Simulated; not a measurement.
# SnSe: convergence and level of theory in optics, part 2 of 2

Settings are changed, step by step, from a base run on SnSe. The cell comes from an older database entry, whose edges can differ from later determinations, mostly by under a per cent.

DFT, PBE, plane-wave PAW, default files, scalar-relativistic, independent-particle optical response without local fields.

So far, electronic dielectric constant ε∞, mean over x, y and z (by symmetry where fewer were run): step 2 (spectrum) 21.3.

The database entry behind the starting cell differs from later determinations by our own check (an axis about 0.9 % long against later determinations), so it need not match the best structure at ambient conditions.

### Step 6. Spin-orbit coupling

Spin-orbit coupling splits p, d and f bands, most on heavy atoms, and doubles the states to solve for.

This step: DFT, PBE, plane-wave PAW, default files, with spin-orbit coupling, independent-particle optical response without local fields.

Input file input.yaml:

```yaml
crystal:
  lattice:
    - [11.42, 0.0, 0.0]
    - [0.0, 4.19, 0.0]
    - [0.0, 0.0, 4.46]
  atoms:
    - { symbol: Sn, position: [0.877, 0.75, 0.909] }
    - { symbol: Sn, position: [0.623, 0.25, 0.409] }
    - { symbol: Sn, position: [0.377, 0.75, 0.591] }
    - { symbol: Sn, position: [0.123, 0.25, 0.091] }
    - { symbol: Se, position: [0.643, 0.75, 0.984] }
    - { symbol: Se, position: [0.857, 0.25, 0.484] }
    - { symbol: Se, position: [0.143, 0.75, 0.516] }
    - { symbol: Se, position: [0.357, 0.25, 0.016] }
kpoints:
  mp_grid: { grid: [2, 5, 5] }
scf:
  occupations: { method: fixed }
hamiltonian:
  xc: pbe
  pseudopotentials: { kind: paw_fr }
magnetization:
  noncollinear: true
  spin_orbit: true
output:
  optics:
    e_range: [0, 20]
    de: 0.05
    sigma: 0.1
    nscf_kmesh: { grid: [4, 6, 6] }
    bands: { spectra_wanted_up_to: 20 }
```

The run is started by

```bash
$ dft run input.yaml --threads 4 --pin off --max-ram 8192MiB --backend cpu --events-out ev --progress --plain --runs-dir out
```

Numbers of over 12 decimals in the logs are rounded to 6 here.

The log of the run:

```text
Engine: dft, aarch64-unknown-linux-gnu
Pseudopotentials: kind: paw_fr
Pseudopotential: Sn, paw_fr, valence charge 14, recommended cutoff 420 eV (normal), Sn.paw#standard-fr
Pseudopotential: Se, paw_fr, valence charge 16, recommended cutoff 420 eV (normal), Se.paw#standard-fr
Functional definition: PBE
  parameter kappa = 0.804
  parameter beta = 0.066725
  exchange = pbe_x(kappa = kappa, mu = beta*pi^2/3)
  correlation = pbe_c(beta = beta)
non-collinear run that drives no moment, with spin-orbit: no starting moment large enough to seed its density (crystal.atoms[].spin), no starting occupations that ask for one, no magnetisation constraint and no magnetic field, so the semilocal B_xc is pinned to zero
Crystal: 8 atoms, lattice volume = 213.410 Å³
Basis set: ecut = 420 eV, 4163 PW (Γ)
Bands: 144, of which v1, the nominal top of the filled ones, is band 120 counted from 1 (119 counted from 0)
Symmetry: 8 space group operations + 8 with time reversal
Magnetic group: BNS 62.442 (UNI 540), of the structure as read, at distance tolerance 6.0e-5 Å
k-points: 18 of 50
Projection manifold: j_resolved (fully-relativistic pseudo-atomic orbitals)
Non-local potential: Sn, projectors of the file, l = 0: 2, l = 1: 4, l = 2: 4, l = 3: 4
Non-local potential: Se, projectors of the file, l = 0: 2, l = 1: 4, l = 2: 6, l = 3: 2
PAW form: soft (Blöchl's): semilocal exchange-correlation on the pseudo side does not see the compensation charge
PAW one-centre angular grid: Sn, 590 points (default); XC on 64 Gauss nodes
PAW one-centre angular grid: Se, 590 points (default); XC on 96 Gauss nodes
Initial density: superposition of atomic densities (chi_scale 0.1, normalization cell, long waves kept (reshape's long-wave potential 0.01 eV rms))
Initial wavefunctions: pseudopotential atomic-orbital guess
Functional: x = pbe(κ = 0.804, μ = 0.219515), c = pbe(β = 0.066725)
SCF iter   1: F=—  HF=-45986.482521 eV  |F-HF|=—  |Δ(HF+E_count)|=         —  Δρ=2.89e-2  dr2=2.38e0  dr2_m=0.00e0 (ungated)  ethr=3.10e-3  |M|=0.00e0 ∫|m|=0.00e0 μB  |m|>n=0.0e0 m-floor=0.0e0 τ_xc=0.0e0  β_m=0.30  ⟨swp⟩=4.7  Hψ=4438  notcnv=0  defer=338
preconditioner: auto → Resta (q_TF=auto, 2.479 Å⁻¹)  ε∞=4.5  [insulator: Δε(μ)=0.582 eV  Ē_g=8.648 eV  n_scr=56 (ndim 8)  ℏωp=16.1 eV  f_vac=0.000  ε∞_Penn≈4.5]
spin=Noncollinear: Resta preconditioning applied to the charge; magnetization (m_x, m_y, m_z) channels mix plain (no charge-response kernel on spin).
SCF iter   2: F=—  HF=-45986.019015 eV  |F-HF|=—  |Δ(HF+E_count)|=   4.64e-1  Δρ=1.96e-2  dr2=9.44e-1  dr2_m=0.00e0 (ungated)  ethr=1.98e-3  |M|=0.00e0 ∫|m|=0.00e0 μB  |m|>n=0.0e0 m-floor=0.0e0 τ_xc=0.0e0  β_m=0.54  ⟨swp⟩=2.0  Hψ=1536  notcnv=0  defer=348
SCF iter   3: F=—  HF=-45985.739895 eV  |F-HF|=—  |Δ(HF+E_count)|=   2.79e-1  Δρ=5.45e-3  dr2=5.04e-2  dr2_m=0.00e0 (ungated)  ethr=7.87e-4  |M|=0.00e0 ∫|m|=0.00e0 μB  |m|>n=0.0e0 m-floor=0.0e0 τ_xc=0.0e0  β_m=0.67  ⟨swp⟩=3.6  Hψ=1774  notcnv=0  defer=360
SCF iter   4: F=—  HF=-45985.733415 eV  |F-HF|=—  |Δ(HF+E_count)|=   6.48e-3  Δρ=1.18e-3  dr2=3.95e-3  dr2_m=0.00e0 (ungated)  ethr=4.20e-5  |M|=0.00e0 ∫|m|=0.00e0 μB  |m|>n=0.0e0 m-floor=0.0e0 τ_xc=0.0e0  β_m=0.71  ⟨swp⟩=3.2  Hψ=2168  notcnv=0  defer=360
SCF iter   5: F=—  HF=-45985.734286 eV  |F-HF|=—  |Δ(HF+E_count)|=   8.72e-4  Δρ=4.29e-4  dr2=3.63e-4  dr2_m=0.00e0 (ungated)  ethr=3.29e-6  |M|=0.00e0 ∫|m|=0.00e0 μB  |m|>n=0.0e0 m-floor=0.0e0 τ_xc=0.0e0  β_m=0.85  ⟨swp⟩=2.0  Hψ=1527  notcnv=0  defer=360
SCF iter   6: F=—  HF=-45985.734596 eV  |F-HF|=—  |Δ(HF+E_count)|=   3.10e-4  Δρ=1.04e-4  dr2=2.72e-5  dr2_m=0.00e0 (ungated)  ethr=3.03e-7  |M|=0.00e0 ∫|m|=0.00e0 μB  |m|>n=0.0e0 m-floor=0.0e0 τ_xc=0.0e0  β_m=0.88  ⟨swp⟩=2.5  Hψ=2004  notcnv=0  defer=356
SCF iter   7: F=—  HF=-45985.734624 eV  |F-HF|=—  |Δ(HF+E_count)|=   2.72e-5  Δρ=2.44e-5  dr2=1.24e-6  dr2_m=0.00e0 (ungated)  ethr=2.27e-8  |M|=0.00e0 ∫|m|=0.00e0 μB  |m|>n=0.0e0 m-floor=0.0e0 τ_xc=0.0e0  β_m=0.94  ⟨swp⟩=2.3  Hψ=2106  notcnv=0  defer=330
SCF iter   8: F=—  HF=-45985.734605 eV  |F-HF|=—  |Δ(HF+E_count)|=   1.85e-5  Δρ=5.60e-6  dr2=5.45e-8  dr2_m=0.00e0 (ungated)  ethr=1.03e-9  |M|=0.00e0 ∫|m|=0.00e0 μB  |m|>n=0.0e0 m-floor=0.0e0 τ_xc=0.0e0  β_m=0.97  ⟨swp⟩=2.9  Hψ=2046  notcnv=0  defer=330
SCF iter   9: F=—  HF=-45985.734605 eV  |F-HF|=—  |Δ(HF+E_count)|=   5.85e-8  Δρ=1.61e-6  dr2=5.73e-9  dr2_m=0.00e0 (ungated)  ethr=4.54e-11  |M|=0.00e0 ∫|m|=0.00e0 μB  |m|>n=0.0e0 m-floor=0.0e0 τ_xc=0.0e0  β_m=0.89  ⟨swp⟩=2.0  Hψ=1863  notcnv=0  defer=330
SCF iter  10: F=—  HF=-45985.734605 eV  |F-HF|=—  |Δ(HF+E_count)|=    0.00e0  Δρ=4.65e-7  dr2=3.96e-10  dr2_m=0.00e0 (ungated)  ethr=4.78e-12  |M|=0.00e0 ∫|m|=0.00e0 μB  |m|>n=0.0e0 m-floor=0.0e0 τ_xc=0.0e0  β_m=0.93  ⟨swp⟩=2.0  Hψ=2175  notcnv=0  defer=330
SCF iter  11: F=—  HF=-45985.734605 eV  |F-HF|=—  |Δ(HF+E_count)|=  6.04e-10  Δρ=1.18e-7  dr2=3.50e-11  dr2_m=0.00e0 (ungated)  ethr=1.00e-12  |M|=0.00e0 ∫|m|=0.00e0 μB  |m|>n=0.0e0 m-floor=0.0e0 τ_xc=0.0e0  β_m=0.96  ⟨swp⟩=3.0  Hψ=1851  notcnv=0  defer=330
SCF iter  12: F=-45985.734605 eV  HF=-45985.734605 eV  |F-HF|=0.00e0  |Δ(HF+E_count)|=  3.64e-11  Δρ=3.00e-8  dr2=2.49e-12  dr2_m=0.00e0 (ungated)  ethr=1.00e-12  |M|=0.00e0 ∫|m|=0.00e0 μB  |m|>n=0.0e0 m-floor=0.0e0 τ_xc=0.0e0  ⟨swp⟩=11.7  Hψ=6531  notcnv=0
SCF 1 converged in 12 iterations: F = -45985.734605 eV  dr2 = 2.49e-12
[...]
NSCF: frozen V_eff on 48 k-points
```

The job ended after 35 min (4 threads of Arm Neoverse V1, shared host; peak memory 5.7 GiB).

The run was cut off at the time limit after its SCF cycle had converged; no result of it is taken.

### Step 7. Cost and result

Missteps, static runs and runs along another axis are left out of this table.

Times are for 4 threads of Arm Neoverse V1, shared host. The series side by side:

```
no.                run  electronic dielectric constant ε∞, mean over x, y and z (by symmetry where fewer were run)  least direct gap on the mesh (eV)  absorption onset, first axis (α over 10⁴ cm⁻¹, or the direct gap if that lies higher) (eV)  main peak of Im epsilon, first axis (eV)     time  memory (GiB)
  1           spectrum                                                                                       21.32                             0.7155                                                                                       1.121                                     1.949  6.8 min           4.0
  2  functional r2SCAN                                                                                       17.21                             0.9944                                                                                       1.332                                     2.253   10 min           4.8
  3     functional LDA                                                                                       22.57                             0.6683                                                                                       1.095                                     1.887  7.3 min           4.1
  4  functional PBEsol                                                                                       22.48                             0.6673                                                                                       1.071                                     1.898  7.3 min           4.1
```

### Step 8. Results

| Property | Result |
| --- | --- |
| electronic dielectric constant ε∞, mean over x, y and z (by symmetry where fewer were run) (independent particles) | 21.3 |
| absorption onset, first axis (α over 10⁴ cm⁻¹, or the direct gap if that lies higher) | 1.12 eV |
| main peak of Im epsilon, first axis | 1.95 eV |
| centre of weight of the strongest loss peak in the window, first axis | 16.2 eV |
| photocurrent from vertical transitions in a film 500 nm thick on a perfect mirror (two passes), AM1.5G, no front reflection, all carriers collected | 55.8 mA/cm² |

**Reading.** ε∞ moves most in “functional r2SCAN” (-19 %), “functional LDA” (+6 %) and “functional PBEsol” (+5 %). The absorption coefficient passes 10⁴ cm⁻¹ only at 1.12 eV, 0.41 eV above the least direct gap: the lowest transitions are weak or forbidden for this polarisation, or few states take part. Across the runs of step 7 the electronic dielectric constant ε∞, mean over x, y and z (by symmetry where fewer were run) runs from 17.2 (functional r2SCAN) to 22.6 (functional LDA), while the wall time spans a factor of 1.5. Excitons and phonon-assisted transitions are missing, and so are local fields; PBE gaps are as a rule too small, which pulls the onset down and ε∞ up. In the base run ε includes the program's bounded estimate of what the bands above those summed add. Spin-orbit coupling is left out of the base run although heavy atoms are present. Besides steps told in other documents, this task had 1 step that ran out of time; those not told in a step above aren't shown.

[Logs are printed without paths, hosts, clocks, repeated set-up lines and the standing remarks that a program may print on its own settings, such as how far it seeks lower states.]

[Hosts, paths, dates, database ids (printed as entryN), source tags and the programs' standing remarks are cut or masked in the printed files.]
